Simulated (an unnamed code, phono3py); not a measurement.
## PbS (Galena, Fm-3m): lattice thermal conductivity

How well does the lattice of PbS (Galena) conduct heat?

Experimental results on record:
- thermal conductivity 2.9 W/m/K near room temperature (given in “Combining the AFLOW GIBBS and Elastic Libraries to efficiently and robustly screen thermo-mechanical properties of solids”, 2017, arXiv:1611.05714)
- thermal conductivity 2.9 W/m/K near room temperature (given in “Predicting the lattice thermal conductivity of solids by solving the Boltzmann transport equation: AFLOW - AAPL an automated, accurate and efficient framework”, 2017, arXiv:1611.05481)

Calculated with the unnamed code; DFT LDA, scalar-relativistic, plane waves, PAW.

The database entry behind the starting cell differs from later determinations by our own check (about 0.1 % short), so it need not match the best structure at ambient conditions.

### Step 1. Set-up

The structure is cubic, space group Fm-3m (No. 225). Conventional cell: a = 5.931 Å, b = 5.931 Å, c = 5.931 Å, α = 90.00°, β = 90.00°, γ = 90.00°. Pb has 6 S at 2.97 Å nearest. Nearest to S lie 6 Pb at 2.97 Å. Farther neighbours and most contacts between anions are not listed.

### Step 2. A first coarse run

Before spending time, one coarse run tells the gap and the pressure of the starting cell.

File input.yaml:

```yaml
crystal:
  lattice:
    - [0.0, 2.96575, 2.96575]
    - [2.96575, 0.0, 2.96575]
    - [2.96575, 2.96575, 0.0]
  atoms:
    - { symbol: Pb, position: [0.0, 0.0, 0.0] }
    - { symbol: S, position: [0.5, 0.5, 0.5] }
kpoints:
  mp_grid: { grid: [6, 6, 6] }
hamiltonian:
  xc: lda
scf:
  occupations: { method: gaussian, width: 0.1 }
output:
  forces: true
  stress: true
  eigenvalues: true
```

On the command line:

```
dft run input.yaml --threads 16 --pin off --max-ram 30720MiB --backend cpu --events-out ev --progress --plain --runs-dir out
```

Numbers of over 12 decimals in the logs are rounded to 6 here.

What it wrote:

```text
Engine: dft, aarch64-unknown-linux-gnu
Pseudopotentials: kind: paw
Pseudopotential: Pb, paw, valence charge 14, recommended cutoff 420 eV (normal), Pb.paw
Pseudopotential: S, paw, valence charge 6, recommended cutoff 420 eV (normal), S.paw
Functional definition: SPW92
  exchange = slater_x
  correlation = pw_c
Crystal: 2 atoms, lattice volume = 52.172 Å³
Basis set: ecut = 420 eV, 965 PW (Γ)
Bands: 14, of which v1, the nominal top of the filled ones, is band 10 counted from 1 (9 counted from 0)
Symmetry: 48 space group operations
Space group: Fm-3m (ITA 225), of the structure as read, at distance tolerance 3.7e-5 Å
k-points: 16 of 216
Non-local potential: Pb, projectors of the file, l = 0: 2, l = 1: 2, l = 2: 2, l = 3: 2
Non-local potential: S, projectors of the file, l = 0: 2, l = 1: 2, l = 2: 2
PAW form: soft (Blöchl's): semilocal exchange-correlation on the pseudo side does not see the compensation charge
PAW frozen core: Pb, regenerated for the run's functional, and the local potential with it (the file was generated under x = pbe(κ = 0.804, μ = 0.219515), c = pbe(β = 0.066725))
PAW frozen core: S, regenerated for the run's functional, and the local potential with it (the file was generated under x = pbe(κ = 0.804, μ = 0.219515), c = pbe(β = 0.066725))
PAW one-centre angular grid: Pb, 590 points (default); XC on 64 Gauss nodes
PAW one-centre angular grid: S, 110 points (default); XC on 64 Gauss nodes
Initial density: superposition of atomic densities (neutral atoms: chi_scale 0, normalization atom), corrected by the library's trained network
Initial wavefunctions: pseudopotential atomic-orbital guess
Functional: x = slater, c = lda
SCF iter   1: F=—  HF=-12472.947457 eV  |F-HF|=—  |Δ(HF+E_count)|=         —  Δρ=5.73e-3  dr2=2.44e-2  ethr=1.77e-3  ⟨swp⟩=5.5  Hψ=1252  notcnv=0
preconditioner: auto → none  [insulator: Δε(μ)=0.166 eV  Ē_g=15.294 eV  σ=0.100 eV  W_gap=0.76  n_scr=14 (ndim 8)  ℏωp=23.0 eV  f_vac=0.000  D(μ)=0.21/eV (n_scr^D=0)  ε∞_Penn≈3.3]
SCF iter   2: F=—  HF=-12472.939953 eV  |F-HF|=—  |Δ(HF+E_count)|=   7.50e-3  Δρ=2.62e-3  dr2=5.64e-3  ethr=1.22e-4  ⟨swp⟩=1.0  Hψ=352  notcnv=0
SCF iter   3: F=—  HF=-12472.938294 eV  |F-HF|=—  |Δ(HF+E_count)|=   1.66e-3  Δρ=2.90e-4  dr2=5.23e-5  ethr=2.82e-5  ⟨swp⟩=1.8  Hψ=244  notcnv=0
SCF iter   4: F=—  HF=-12472.938282 eV  |F-HF|=—  |Δ(HF+E_count)|=   1.14e-5  Δρ=5.33e-5  dr2=9.94e-7  ethr=2.62e-7  ⟨swp⟩=2.7  Hψ=370  notcnv=0
SCF iter   5: F=—  HF=-12472.938282 eV  |F-HF|=—  |Δ(HF+E_count)|=   1.90e-7  Δρ=1.69e-5  dr2=1.47e-7  ethr=4.97e-9  ⟨swp⟩=2.0  Hψ=384  notcnv=0
SCF iter   6: F=-12472.938282 eV  HF=-12472.938282 eV  |F-HF|=5.97e-10  |Δ(HF+E_count)|=   4.26e-8  Δρ=2.36e-6  dr2=1.95e-9  ethr=5.00e-10  ⟨swp⟩=5.7  Hψ=1142  notcnv=0
SCF 1 converged in 6 iterations: F = -12472.938282 eV  dr2 = 1.95e-9
  greatest PAW one-centre occupation: 0.982 electrons in one spin orbital (limit 2), on the Pb atom at site 0 (counted from 0), in its partial waves of l = 2
SCF converged after 6 iterations
Free energy (F): -12472.938282 eV
Harris-Foulkes:  -12472.938282 eV  (|F-HF|=5.97e-10)
Internal energy: -12472.937741 eV  (E = F + TS)
E sigma→0 (E₀):  -12472.938011 eV
Entropy (-TS):   -0.000541 eV (-0.271 meV/atom)
Fermi energy:    8.227874 eV
--- Per-component energies (eV) ---
  E_band       = -60.766870
  E_kinetic    = 393.909034
  E_local      = -1226.223859  (includes V_loc(G=0)·N_el)
  E_nonlocal   = 383.619440
  E_hartree    = 473.731080
  E_xc         = -315.713233
  E_vxc        = -221.505261  (∫ρ·V_xc dr)
  E_paw        = -10668.979333  (= ΣΔE_a)
  E_vpaw       = -338.029353  (= ΣTr[D̂ρ^β])
  E_aug_tail   = 0.000049  (compensation charges beyond the density's cutoff)
  E_ewald      = -1513.356403
  E_core_change = 0.075484  (= ΣΔE_core)
  E_smearing   = -0.000541  (= −TS)
  E_closure    = 0.000000  (closes the sum)
  Σ components = -12472.938282   (vs F -12472.938282, Δ=0.00e0)
--- Forces (eV/Å), atoms counted from 1 ---
  atom   1  Pb    -0.00000000     0.00000000     0.00000000
  atom   2  S      0.00000000     0.00000000     0.00000000
  max |Σ_I F_I| component: 4.27e-30 eV/Å
--- Stress (GPa, compression-positive) ---
       -2.638329      -0.000000       0.000000
       -0.000000      -2.638329       0.000000
        0.000000       0.000000      -2.638329
  P = ⅓ Tr σ = -2.6383 GPa (-26.383 kbar)
--- Band table (eV; the first three rows and the last of 16) ---
  k-point 0: bands = [... 6 lower, 2.0020, 5.9783, 5.9783, 5.9783, 13.2015, 13.2015, 13.2015, 14.7629]
  k-point 1: bands = [... 6 lower, 1.2630, 6.0540, 6.0540, 6.5051, 11.4113, 12.0228, 12.0228, 14.6688]
  k-point 2: bands = [... 6 lower, -0.0860, 6.2513, 6.2513, 7.3594, 9.4803, 10.5656, 10.5656, 15.3477]
  k-point 15: bands = [... 6 lower, 0.2198, 3.2591, 4.1357, 6.3228, 11.1752, 12.2815, 13.1272, 14.8779]
```

Elapsed: 0.49 s, on 16 threads of Arm Neoverse N1, shared host; peak memory 0.35 GiB.

In the SCF lines HF is the Harris–Foulkes energy and dr2 the Hartree energy of the density residual, in eV; the loop may stop once dr2 is under the threshold and the program's other checks hold. Hψ counts applications of the Hamiltonian.

This step gave:

| Quantity | Value |
| --- | --- |
| pressure | -2.638 GPa |
| volume per atom | 26.09 Å³ |
| gap on the k-mesh | 0.2324 eV |

The start is under -2.6 GPa at this level and looks like an insulator or semiconductor on this mesh.

### Step 3. Finding the static equilibrium

Phonons are second derivatives about a minimum, so cell and atoms are relaxed first, inside the symmetry of the start.

input.yaml, the sections that differ from step 2:

```yaml
kpoints:
  mp_grid: { grid: [10, 10, 10] }
scf:
  occupations: { method: gaussian, width: 0.01 }
output:
  forces: true
  stress: true
  eigenvalues: true
  write_density: true
  write_potential: true
  elf: true
  volumetric_format: npy
relax:
  adjacent_minimum: "off"
  f_tol: 0.005
  max_steps: 80
  cell: { stress_tol: 0.05 }
# crystal, hamiltonian: as in step 2
```

What it wrote:

```text
[...]
Crystal: 2 atoms, lattice volume = 52.172 Å³
Basis set: ecut = 420 eV, 965 PW (Γ)
Bands: 14, of which v1, the nominal top of the filled ones, is band 10 counted from 1 (9 counted from 0)
Symmetry: 48 space group operations
[...]
k-points: 47 of 1000
[...]
SCF iter   1: F=—  HF=-12472.943873 eV  |F-HF|=—  |Δ(HF+E_count)|=         —  Δρ=5.54e-3  dr2=2.19e-2  ethr=1.77e-3  ⟨swp⟩=6.4  Hψ=4006  notcnv=0
[...]
SCF iter   6: F=-12472.935493 eV  HF=-12472.935493 eV  |F-HF|=1.70e-9  |Δ(HF+E_count)|=   6.89e-8  Δρ=3.00e-6  dr2=4.03e-9  ethr=5.00e-10  ⟨swp⟩=9.0  Hψ=4627  notcnv=0
SCF 1 converged in 6 iterations: F = -12472.935493 eV  dr2 = 4.03e-9
[...]
relax step   1: F+E_penalty+E_count = -12472.93549306 eV  Δ(F+E_penalty+E_count) = +0.000e0 eV  max|allowed force component| = 4.536e-30 eV/Å  Δτ_max = 0.0000 Å  P = -2.580 GPa  Ω = 52.172 Å³  (6 SCF iters, dr2 threshold 1.00e-7 eV, accepted)
Crystal: 2 atoms, lattice volume = 48.565 Å³
Basis set: ecut = 420 eV, 941 PW (Γ)
[...]
iter 1 solved again at ethr=8.91e-6 eV; its pass at ethr=3.10e-3 eV (dr2=1.78e-3 eV) is discarded
[...]
SCF iter   6: F=-12472.946631 eV  HF=-12472.946631 eV  |F-HF|=2.18e-11  |Δ(HF+E_count)|=  8.91e-11  Δρ=2.92e-7  dr2=3.31e-11  ethr=3.40e-11  ⟨swp⟩=5.1  Hψ=3497  notcnv=0
SCF 2 converged in 6 iterations: F = -12472.946631 eV  dr2 = 3.31e-11
relax step   2: F+E_penalty+E_count = -12472.94663144 eV  Δ(F+E_penalty+E_count) = -1.114e-2 eV  max|allowed force component| = 1.693e-30 eV/Å  Δτ_max = 0.0000 Å  P = +1.835 GPa  Ω = 48.565 Å³  energy of the carried Pulay correction = +3.751e-4 eV  (6 SCF iters, dr2 threshold 2.00e-7 eV, accepted)
Crystal: 2 atoms, lattice volume = 50.002 Å³
[...]
SCF iter   6: F=-12472.954280 eV  HF=-12472.954280 eV  |F-HF|=2.00e-11  |Δ(HF+E_count)|=  1.49e-10  Δρ=2.72e-7  dr2=2.63e-11  ethr=5.88e-12  ⟨swp⟩=4.4  Hψ=3190  notcnv=0
SCF 3 converged in 6 iterations: F = -12472.954280 eV  dr2 = 2.63e-11
relax step   3: F+E_penalty+E_count = -12472.95427993 eV  Δ(F+E_penalty+E_count) = -7.648e-3 eV  max|allowed force component| = 2.268e-30 eV/Å  Δτ_max = 0.0000 Å  P = -0.065 GPa  Ω = 50.002 Å³  energy of the carried Pulay correction = +2.225e-4 eV  (6 SCF iters, dr2 threshold 2.00e-7 eV, accepted)
[...]
relax step   4: F+E_penalty+E_count = -12472.95429532 eV  Δ(F+E_penalty+E_count) = -1.539e-5 eV  max|allowed force component| = 2.860e-30 eV/Å  Δτ_max = 0.0000 Å  P = +0.001 GPa  Ω = 49.951 Å³  energy of the carried Pulay correction = +2.278e-4 eV  (6 SCF iters, accepted)
[...]
SCF iter   8: F=-12472.954080 eV  HF=-12472.954080 eV  |F-HF|=0.00e0  |Δ(HF+E_count)|=  3.64e-12  Δρ=3.47e-10  dr2=6.10e-17  ethr=1.00e-12  ⟨swp⟩=2.6  Hψ=1781  notcnv=0
SCF 5 converged in 8 iterations: F = -12472.954080 eV  dr2 = 6.10e-17
relax step   5: F+E_penalty+E_count = -12472.95408019 eV  Δ(F+E_penalty+E_count) = +2.151e-4 eV  max|allowed force component| = 2.465e-30 eV/Å  Δτ_max = 0.0000 Å  P = -0.001 GPa  Ω = 49.951 Å³  stress off target by 1.43e-3 GPa  SCF on the basis re-selected at this cell (its energy is not comparable with the rows above)  (8 SCF iters)
basis re-selected at this cell: Δ(F+E_penalty+E_count) = +2.151e-4 eV, ΔP = -0.002 GPa vs the last step (what re-selecting the basis moved, of the pressure what is left beyond the Pulay correction that the steps carried, after the strain that the cell walked since its last selection, with what the two solves' SCF thresholds leave and, on support functions, any second-order correction that the steps lacked; it is no m [...]
SCF converged after 8 iterations
Free energy (F): -12472.954080 eV
[...]
Internal energy: -12472.954080 eV  (E = F + TS)
E sigma→0 (E₀):  -12472.954080 eV
Fermi energy:    8.902246 eV
[...]
--- Stress (GPa, compression-positive) ---
       -0.001435      -0.000000      -0.000000
       -0.000000      -0.001435      -0.000000
       -0.000000      -0.000000      -0.001435
  P = ⅓ Tr σ = -0.0014 GPa (-0.014 kbar)
--- Band table (eV; the first three rows and the last of 47) ---
  k-point 0: bands = [... 6 lower, 2.7884, 6.4656, 6.4656, 6.4656, 14.0323, 14.0323, 14.0323, 15.3543]
  k-point 1: bands = [... 6 lower, 2.4399, 6.4957, 6.4957, 6.7303, 13.0765, 13.4331, 13.4331, 15.3374]
  k-point 2: bands = [... 6 lower, 1.6377, 6.5838, 6.5838, 7.2874, 11.6730, 12.3958, 12.3958, 15.3444]
  k-point 46: bands = [... 6 lower, 0.6568, 3.7601, 4.3274, 7.3676, 11.2995, 13.0930, 13.7097, 16.1564]
--- Relaxed structure (4 steps of the walk, 4 accepted, 1 SCFs on fresh bases) ---
  F+E_penalty+E_count = -12472.95408019 eV   max|allowed force component| = 2.465e-30 eV/Å   (the final SCF, on the basis selected at the relaxed cell)
  cell:  # Å, volume = 49.9511 Å³
    - [0, 2.923065, 2.923065]
    - [2.923065, 0, 2.923065]
    - [2.923065, 2.923065, 0]
  atoms:
    - { symbol: Pb, position: [0, 0, 0] }
    - { symbol: S, position: [0.5, 0.5, 0.5] }
```

Elapsed: 2.6 s, on 16 threads; peak memory 0.44 GiB.

Step by step:

```
step  energy less that of the first step (eV)  largest force component (eV/Å)  pressure (GPa)  volume (Å³)
   1                                   0.0000                          0.0000           -2.58        52.17
   2                                  -0.0111                          0.0000            1.83        48.57
   3                                  -0.0188                          0.0000           -0.06        50.00
   4                                  -0.0188                          0.0000            0.00        49.95
  5*                                  -0.0186                          0.0000            0.00        49.95
```

Relaxation steps marked * repeat the geometry before them on a plane-wave basis chosen anew for their cell, so energy and pressure can jump there.

Forces are held to the 48 operations that the run works with; a distortion that breaks them can't arise in this run.

```
conventional cell, symmetrised  before  after  change
                         a (Å)   5.931  5.846  -1.4 %
                         b (Å)   5.931  5.846  -1.4 %
                         c (Å)   5.931  5.846  -1.4 %
              volume (Å³/atom)   26.09  24.98  -4.3 %
```

Final coordinates:

```
Pb S
1.0
     0.00000    2.92306    2.92306
     2.92306    0.00000    2.92306
     2.92306    2.92306    0.00000
Pb S
1 1
Cartesian
  0.0000 0.0000 0.0000
  2.9231 2.9231 2.9231
```

Numbers from this step:

| Item | Value |
| --- | --- |
| pressure | -0.001435 GPa |
| volume per atom | 24.98 Å³ |
| gap on the k-mesh | 0.06444 eV |

Electrostatic potential energy in the ac plane of the conventional cell at fractional y = 0.000, with atoms of Pb and S within 0.2 Å of it. With pseudopotentials it is smooth inside the atoms' cores, unlike the true potential.

Ten even steps from '0' (-32 eV) to '9' (12 eV), each cell a mean:
```
2028982011698501
0058996224899720
4689999878999975
8999999999999998
9999998878999999
5799985213799986
0279960000389841
2059840230179721
1169850120289820
2489972000589962
7899997546899998
9999999889999999
7899999999999988
1379998657999852
0038984102799600
3017972120598402
```
Columns run along a (5.8 Å; values clipped at the 3rd and 97th percentile), rows up along c (5.8 Å), edges of the conventional cell, whose origin can differ from the input's. Atoms in or near the plane, at fractional coordinates: Pb at (0.00, 0.00), Pb at (0.50, 0.50), S at (0.50, 0.00), S at (0.00, 0.50).

Valence density in the ac plane of the conventional cell at fractional y = 0.000, with atoms of Pb and S within 0.2 Å of it. It is the smooth field of the valence electrons, not physical close to the nuclei.

Ten steps, logarithmic in the rise over the least value, from '_' (0.06 × 1e0 e/Å³) to '@' (8.73 × 1e0 e/Å³), each cell a mean:
```
@@%%++--::--++++==++==::::==##@@
##**==::..--==++++++--::..--++##
==--::____..----==--::..__..--==
::::..______..::::::..______..::
--::..______::----::..____..::::
====::....::==++**++--....::--==
++++==::::--**%%%%##++::::--++++
--++==--::==##@@@@%%**--::==++==
==++==::::==##@@@@%%++--::--++++
++++--::..--++####**==::..--==++
==--::..__..--====--::____..----
::::..______..::::::..______..::
--::..____..::::--::..______::--
**++--....::--======::....::==++
%%##++::::--++++++++==::::--**%%
@@%%**--::==++==--++==--::==##@@
```
Columns run along a (5.8 Å), rows up along c (5.8 Å), edges of the conventional cell, whose origin can differ from the input's. Atoms in or near the plane, at fractional coordinates: Pb at (0.00, 0.00), Pb at (0.50, 0.50), S at (0.50, 0.00), S at (0.00, 0.50).

ELF in the ac plane of the conventional cell at fractional y = 0.000, with atoms of Pb and S within 0.2 Å of it. It is the smooth field of the valence electrons, not physical close to the nuclei.

Ten even steps from '_' (0.02) to '@' (0.83), each cell a mean:
```
__::==--==@@@@++--%%@@**::==--__
--====::--##@@@@@@@@@@++::--==--
====--..::++##@@@@%%**--..::--==
--::..____::--====--::..__..::::
****==..__..::------::....--++**
@@@@%%==..--========--::::**@@@@
##@@@@**::====::..--==----%%@@%%
..##@@**--==--____..==--==@@@@--
--%%@@**::==--____::==--==@@@@++
@@@@@@++::--==----====::--##@@@@
@@%%**--..::--======--..::++##@@
==--::..__..::::--::..____::--==
----::....--++******==..__..::--
====--::::**@@@@@@@@%%==..--====
..--==----%%@@%%##@@@@**::====::
__..==--==@@@@--..##@@**--==--__
```
Columns run along a (5.8 Å), rows up along c (5.8 Å), edges of the conventional cell, whose origin can differ from the input's. Atoms in or near the plane, at fractional coordinates: Pb at (0.00, 0.00), Pb at (0.50, 0.50), S at (0.50, 0.00), S at (0.00, 0.50).

The relaxation ends with a pressure of 0.00 GPa.

### Step 4. Tight relaxation

The thresholds are tightened for a last relaxation ahead of the phonons, and where mesh or smearing change with them the cell follows.

File input.yaml:

```yaml
crystal:
  lattice:
    - [0.0, 2.9230646697, 2.9230646697]
    - [2.9230646697, 0.0, 2.9230646697]
    - [2.9230646697, 2.9230646697, 0.0]
  atoms:
    - { symbol: Pb, position: [0.0, 0.0, 0.0] }
    - { symbol: S, position: [0.5, 0.5, 0.5] }
kpoints:
  mp_grid: { grid: [12, 12, 12] }
hamiltonian:
  xc: lda
scf:
  occupations: { method: gaussian, width: 0.01 }
output:
  forces: true
  stress: true
  eigenvalues: true
relax:
  adjacent_minimum: "off"
  f_tol: 0.001
  max_steps: 60
  cell: { stress_tol: 0.01 }
```

What it wrote:

```text
[...]
Crystal: 2 atoms, lattice volume = 49.951 Å³
Basis set: ecut = 420 eV, 941 PW (Γ)
Bands: 14, of which v1, the nominal top of the filled ones, is band 10 counted from 1 (9 counted from 0)
Symmetry: 48 space group operations
[...]
k-points: 72 of 1728
[...]
k-point 71: bands = [... 6 lower, 0.5922, 4.0333, 4.0333, 7.7394, 10.8570, 13.3989, 13.3989, 16.9500]
--- Relaxed structure (1 steps of the walk, 1 accepted, 1 SCFs on fresh bases) ---
[...]
cell:  # Å, volume = 49.9511 Å³
    - [0.0, 2.9230646697, 2.9230646697]
    - [2.9230646697, 0.0, 2.9230646697]
    - [2.9230646697, 2.9230646697, 0.0]
  atoms:
    - { symbol: Pb, position: [0.0, 0.0, 0.0] }
    - { symbol: S, position: [0.5, 0.5, 0.5] }
[key lines of the parts left out:]
SCF converged after 8 iterations
Free energy (F): -12472.953931 eV
Fermi energy:    8.902335 eV
P = ⅓ Tr σ = -0.0001 GPa (-0.001 kbar)
```

Wall time 1.5 s (16 threads); peak memory 0.45 GiB; 13 s of CPU time.

Little changed from the start: no atom moved by 0.005 Å and no cell edge by 0.1 %.

This step gave:

```
pressure          : -7.59e-5 GPa
gap on the k-mesh : 0.06431 eV
```

The residual pressure is -7.6e-5 GPa, small enough for phonons.

(Part 1 of 2 ends here.)

[Logs are printed without paths, hosts, clocks, repeated set-up lines and the standing remarks that a program may print on its own settings, such as how far it seeks lower states.]

[Hosts, paths, dates, database ids (printed as entryN), source tags and the programs' standing remarks are cut or masked in the printed files.]

[A step with changed settings may run another functional than the one named; its input shows which.]
